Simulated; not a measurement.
# NaHgF3 (model structure): what the settings do to the optical spectrum

Aim: to see which settings the spectrum of NaHgF3 (model structure) depends on, and what each costs. The cell was made here by substitution or stacking, whether or not such a phase is known. It was built so: All Cd replaced by Hg and K replaced by Na in the Pm-3m structure of KCdF3.

Main program and level: unnamed code; DFT, PBE, plane-wave PAW, default files, scalar-relativistic, independent-particle optical response without local fields.

### 1. Set-up

Symmetry: Pm-3m, No. 221, cubic system. The conventional cell has a = 4.009 Å, b = 4.009 Å, c = 4.009 Å, α = 90.00°, β = 90.00°, γ = 90.00°. Nearest to Hg lie 6 F at 2.00 Å. Nearest to Na lie 12 F at 2.83 Å. Nearest to F lie 2 Hg at 2.00 Å and 4 Na at 2.83 Å. All Cd replaced by Hg and K replaced by Na in the Pm-3m structure of KCdF3. Farther neighbours and most contacts between anions are not listed.

### 2. Relaxation

The structure was built or cut out here, so it is relaxed before any spectrum is computed.

This step: DFT, PBE, plane-wave PAW, default files, scalar-relativistic, relaxation.

Contents of input.yaml:

```yaml
crystal:
  lattice:
    - [4.00901928, 0.0, 0.0]
    - [0.0, 4.00901928, 0.0]
    - [0.0, 0.0, 4.00901928]
  atoms:
    - { symbol: Hg, position: [0.5, 0.5, 0.5] }
    - { symbol: Na, position: [0.0, 0.0, 0.0] }
    - { symbol: F, position: [0.5, 0.5, 0.0] }
    - { symbol: F, position: [0.5, 0.0, 0.5] }
    - { symbol: F, position: [0.0, 0.5, 0.5] }
kpoints:
  mp_grid: { grid: [6, 6, 6] }
scf:
  occupations: { method: fermi_dirac, width: 0.05 }
hamiltonian:
  xc: pbe
  pseudopotentials: { kind: paw }
output:
  forces: true
  stress: true
relax:
  f_tol: 0.02
  max_steps: 50
  cell: {}
```

Started as:

```bash
$ dft run input.yaml --threads 4 --pin off --max-ram 8192MiB --backend cpu --events-out ev --progress --plain --runs-dir out
```

Numbers of over 12 decimals in the logs are rounded to 6 here.

Output:

```text
Engine: dft, aarch64-unknown-linux-gnu
Pseudopotentials: kind: paw
Pseudopotential: Hg, paw, valence charge 20, recommended cutoff 420 eV (normal), Hg.paw
Pseudopotential: Na, paw, valence charge 9, recommended cutoff 420 eV (normal), Na.paw
Pseudopotential: F, paw, valence charge 7, recommended cutoff 420 eV (normal), F.paw
Functional definition: PBE
  parameter kappa = 0.804
[...]
F+E_penalty+E_count = -17725.36028069 eV   max|allowed force component| = 2.221e-29 eV/Å   (the final SCF, on the basis selected at the relaxed cell)
  cell:  # Å, volume = 94.8557 Å³
    - [4.560591, 0, 0]
    - [0, 4.560591, 0]
    - [0, 0, 4.560591]
  atoms:
    - { symbol: Hg, position: [0.5, 0.5, 0.5] }
    - { symbol: Na, position: [0, 0, 0] }
    - { symbol: F, position: [0.5, 0.5, 0] }
    - { symbol: F, position: [0.5, 0, 0.5] }
    - { symbol: F, position: [0, 0.5, 0.5] }
[key lines of the parts left out:]
SCF converged after 7 iterations
Free energy (F): -17725.360281 eV
Fermi energy:    3.443167 eV
P = ⅓ Tr σ = 0.0146 GPa (0.146 kbar)
```

It took 8.9 s on 4 threads of Arm Neoverse V1, shared host; peak memory 0.41 GiB; 31 s of CPU time.

The steps of the relaxation:

```
step  energy less that of the first step (eV)  largest force component (eV/Å)  pressure (GPa)  volume (Å³)
   1                                   0.0000                          0.0000           50.41        64.43
   2                                  -2.0843                          0.0000           20.83        74.32
   3                                  -2.7267                          0.0000            4.04        83.30
   4                                  -2.7539                          0.0000            0.29        85.79
   5                                  -2.7536                          0.0000            0.00        85.99
  6*                                  -3.1488                          0.0000            6.40        85.99
   7                                  -3.2576                          0.0000            2.62        90.50
   8                                  -3.2713                          0.0000            0.36        93.93
   9                                  -3.2686                          0.0000            0.03        94.49
 10*                                  -3.3098                          0.0000            0.22        94.49
  11                                  -3.3091                          0.0000            0.01        94.86
 12*                                  -3.3100                          0.0000            0.01        94.86
```

Relaxation steps marked * repeat the geometry before them on a plane-wave basis chosen anew for their cell, so energy and pressure can jump there.

Forces are held to the 48 operations that the run works with; a distortion that breaks them can't arise in this run.

```
     cell as run  before  after   change
           a (Å)   4.009  4.561  +13.8 %
           b (Å)   4.009  4.561  +13.8 %
           c (Å)   4.009  4.561  +13.8 %
volume (Å³/atom)   12.89  18.97  +47.2 %
```

The relaxed structure:

```cif
data_structure
_symmetry_space_group_name_H-M 'P 1'
_symmetry_Int_Tables_number 1
_cell_length_a 4.5606
_cell_length_b 4.5606
_cell_length_c 4.5606
_cell_angle_alpha 90.000
_cell_angle_beta 90.000
_cell_angle_gamma 90.000
_cell_volume 94.86
loop_
_atom_site_label
_atom_site_type_symbol
_atom_site_fract_x
_atom_site_fract_y
_atom_site_fract_z
_atom_site_occupancy
Hg1 Hg 0.50000 0.50000 0.50000 1
Na2 Na 0.00000 0.00000 0.00000 1
F3 F 0.50000 0.50000 0.00000 1
F4 F 0.50000 0.00000 0.50000 1
F5 F 0.00000 0.50000 0.50000 1
```

The relaxation ends with a pressure of 0.01 GPa.

### 3. Spectrum

With the density converged, the vertical transitions are summed over the zone.

This step: DFT, PBE, plane-wave PAW, default files, scalar-relativistic, independent-particle optical response without local fields.

Contents of input.yaml:

```yaml
crystal:
  lattice:
    - [4.5605912739, 0.0, 0.0]
    - [0.0, 4.5605912739, 0.0]
    - [0.0, 0.0, 4.5605912739]
  atoms:
    - { symbol: Hg, position: [0.5, 0.5, 0.5] }
    - { symbol: Na, position: [0.0, 0.0, 0.0] }
    - { symbol: F, position: [0.5, 0.5, 0.0] }
    - { symbol: F, position: [0.5, 0.0, 0.5] }
    - { symbol: F, position: [0.0, 0.5, 0.5] }
kpoints:
  mp_grid: { grid: [5, 5, 5] }
scf:
  occupations: { method: fixed }
hamiltonian:
  xc: pbe
  pseudopotentials: { kind: paw }
output:
  optics:
    e_range: [0, 22]
    de: 0.05
    sigma: 0.1
    nscf_kmesh: { grid: [8, 8, 8] }
    bands: { spectra_wanted_up_to: 22 }
```

Output:

```text
[...]
Crystal: 5 atoms, lattice volume = 94.856 Å³
Basis set: ecut = 420 eV, 1863 PW (Γ)
Bands: 30, of which v1, the nominal top of the filled ones, is band 25 counted from 1 (24 counted from 0)
[...]
k-points: 10 of 125
[...]
SCF 1 converged in 10 iterations: F = -17725.360421 eV  dr2 = 6.38e-13
[...]
SCF converged after 10 iterations
Free energy (F): -17725.360421 eV
[...]
Fermi energy:    2.927619 eV
[...]
(head of the table of spectra)
# eps_inf(xx yy zz) = 2.971882 2.971882 2.971882
# eps_inf_bands = all
# eps_inf_summed_bands(xx yy zz) = 2.889601 2.889601 2.889601
# eps_inf_completed(xx yy zz) = 2.971882 2.971882 2.971882
# k_sum = mesh_cells
# eps2_relative_error = 0.0005
# eps_inf_relative_error = 0.0041
# f_sum_n_eff(xx yy zz) = 24.188629 24.188629 24.188629 of n_electrons = 50.000000
# f_sum_n_eff_momentum_only(xx yy zz) = 16.473443 16.473443 16.473443
# n_bands = 72
# n_bands_set_by = photon_energy
# valid_up_to_ev = 33.856677
# evaluated_top_ev = 149.900000
# all_electron_strengths = true
# band_completion = completed
# lanczos_steps = 6
# wanted_up_to_ev = 22.000000
# change_inside_cells = 0.0002 (estimated)
```

Wall time 21 s (4 threads); peak memory 1 GiB.

This step gave:

```
electronic dielectric constant ε∞, mean over x, y and z (by symmetry where fewer were run)                                                          : 2.972
absorption onset, first axis (α over 10⁴ cm⁻¹, or the direct gap if that lies higher)                                                               : 2.851 eV
main peak of Im epsilon, first axis                                                                                                                 : 4.231 eV
centre of weight of the strongest loss peak in the window                                                                                           : 15.63 eV
photocurrent from vertical transitions in a film 500 nm thick on a perfect mirror (two passes), AM1.5G, no front reflection, all carriers collected : 2.704 mA/cm²
least direct gap on the mesh                                                                                                                        : 2.835 eV
bands summed                                                                                                                                        : 72
spectra valid up to                                                                                                                                 : 33.86 eV
program's estimate of the k-sum error in Im epsilon                                                                                                 : 0.05 %
electrons in the f-sum                                                                                                                              : 24.19
```

The Im ε, any direction has structure finer than the step of the table below, so its rows give means over 0.5 eV, whole bins alone (the curve runs from 0 to 22 eV). Peaks (eV: height): 4.25: 3.63, 8.15: 1.87, 12.20: 1.54, 20.25: 0.928.

The Im ε, any direction by photon energy; means over each step:

```
photon energy (eV)  Im ε, any direction
               2.0                    0
               2.5               8.5e-4
               3.0                0.741
               3.5                 2.85
               4.0                 3.45
               4.5                 2.46
               5.0                 1.35
               5.5                 1.30
               6.0                0.630
               6.5                0.471
               7.0                0.696
               7.5                0.865
               8.0                 1.26
               8.5                0.626
               9.0                0.643
               9.5                 1.10
              10.0                 1.23
              10.5                 1.01
              11.0                0.910
              11.5                 1.16
              12.0                 1.37
              12.5                 1.38
              13.0                 1.25
              13.5                 1.41
              14.0                 1.23
              14.5                0.788
              15.0                0.690
              15.5                0.779
              16.0                0.983
              16.5                0.906
              17.0                0.687
              17.5                0.557
              18.0                0.431
              18.5                0.503
              19.0                0.562
              19.5                0.543
              20.0                0.621
              20.5                0.640
              21.0                0.466
              21.5                0.476
```

### 4. Sum at the mesh points, 7×7×7

How good is the plain sum over mesh points?

Changes to input.yaml since step 3:

```diff
@@ -23,3 +23,4 @@
     sigma: 0.1
-    nscf_kmesh: { grid: [8, 8, 8] }
+    nscf_kmesh: { grid: [7, 7, 7] }
+    kdotp_interpolation: "off"
     bands: { spectra_wanted_up_to: 22 }
```

Output:

```text
[...]
Crystal: 5 atoms, lattice volume = 94.856 Å³
Basis set: ecut = 420 eV, 1863 PW (Γ)
Bands: 30, of which v1, the nominal top of the filled ones, is band 25 counted from 1 (24 counted from 0)
[...]
k-points: 10 of 125
[...]
SCF 1 converged in 10 iterations: F = -17725.360421 eV  dr2 = 6.38e-13
[...]
SCF converged after 10 iterations
Free energy (F): -17725.360421 eV
[...]
Fermi energy:    2.927619 eV
[...]
(head of the table of spectra)
# eps_inf(xx yy zz) = 2.971707 2.971707 2.971707
# eps_inf_bands = all
# eps_inf_summed_bands(xx yy zz) = 2.889586 2.889586 2.889586
# eps_inf_completed(xx yy zz) = 2.971707 2.971707 2.971707
# k_sum = mesh_points (output.optics.kdotp_interpolation: off)
# eps_inf_relative_error = 0.0088
# f_sum_n_eff(xx yy zz) = 24.206583 24.206583 24.206583 of n_electrons = 50.000000
# f_sum_n_eff_momentum_only(xx yy zz) = 16.484959 16.484959 16.484959
# n_bands = 72
# n_bands_set_by = photon_energy
# valid_up_to_ev = 33.862286
# evaluated_top_ev = 149.550000
# all_electron_strengths = true
# band_completion = completed
# lanczos_steps = 6
# wanted_up_to_ev = 22.000000
```

Run time: 6.3 s. Hardware: 4 threads; peak memory 0.45 GiB.

Numbers from this step:

```
centre of weight of the strongest loss peak in the window : 5.715 eV
electrons in the f-sum                                    : 24.21
```

The sum runs over mesh points 0.20 Å⁻¹ apart with no interpolation, so peaks are partly noise of the mesh and static values carry its error.

The Im ε has structure finer than the step of the table below, so its rows give means over 0.5 eV, whole bins alone (the curve runs from 0 to 22 eV). Peaks (eV: height): base run 4.25: 3.63, 8.15: 1.87, 12.20: 1.54, 20.25: 0.928; sum at the mesh points, 7×7×7 3.20: 3.01, 3.75: 6.02, 4.25: 5.08, 5.50: 2.32, 8.15: 1.78, 12.10: 2.06, 13.70: 1.73.

The runs together. Table of Im ε by photon energy; means over each step:

```
photon energy (eV)  base run  sum at the mesh points, 7×7×7
               2.0         0                              0
               2.5    8.5e-4                        0.00622
               3.0     0.741                          0.882
               3.5      2.85                           3.03
               4.0      3.45                           2.75
               4.5      2.46                           2.98
               5.0      1.35                           1.12
               5.5      1.30                           1.48
               6.0     0.630                          0.477
               6.5     0.471                          0.540
               7.0     0.696                          0.693
               7.5     0.865                          0.813
               8.0      1.26                           1.30
               8.5     0.626                          0.579
               9.0     0.643                          0.666
               9.5      1.10                           1.10
              10.0      1.23                           1.19
              10.5      1.01                           1.10
              11.0     0.910                          0.806
              11.5      1.16                           1.23
              12.0      1.37                           1.44
              12.5      1.38                           1.31
              13.0      1.25                           1.16
              13.5      1.41                           1.57
              14.0      1.23                           1.15
              14.5     0.788                          0.793
              15.0     0.690                          0.686
              15.5     0.779                          0.775
              16.0     0.983                          0.987
              16.5     0.906                          0.925
              17.0     0.687                          0.657
              17.5     0.557                          0.585
              18.0     0.431                          0.434
              18.5     0.503                          0.429
              19.0     0.562                          0.674
              19.5     0.543                          0.493
              20.0     0.621                          0.601
              20.5     0.640                          0.663
              21.0     0.466                          0.451
              21.5     0.476                          0.491
```

ε∞ stays at 2.97, the least direct gap stays at 2.83 eV and another loss peak is now the strongest, at 5.71 eV against 15.6 eV before, in 30 % of the base run's time.

(Part 1 of 2 ends here.)

[Logs are printed without paths, hosts, clocks, repeated set-up lines and the standing remarks that a program may print on its own settings, such as how far it seeks lower states.]

[Hosts, paths, dates, database ids (printed as entryN), source tags and the programs' standing remarks are cut or masked in the printed files.]
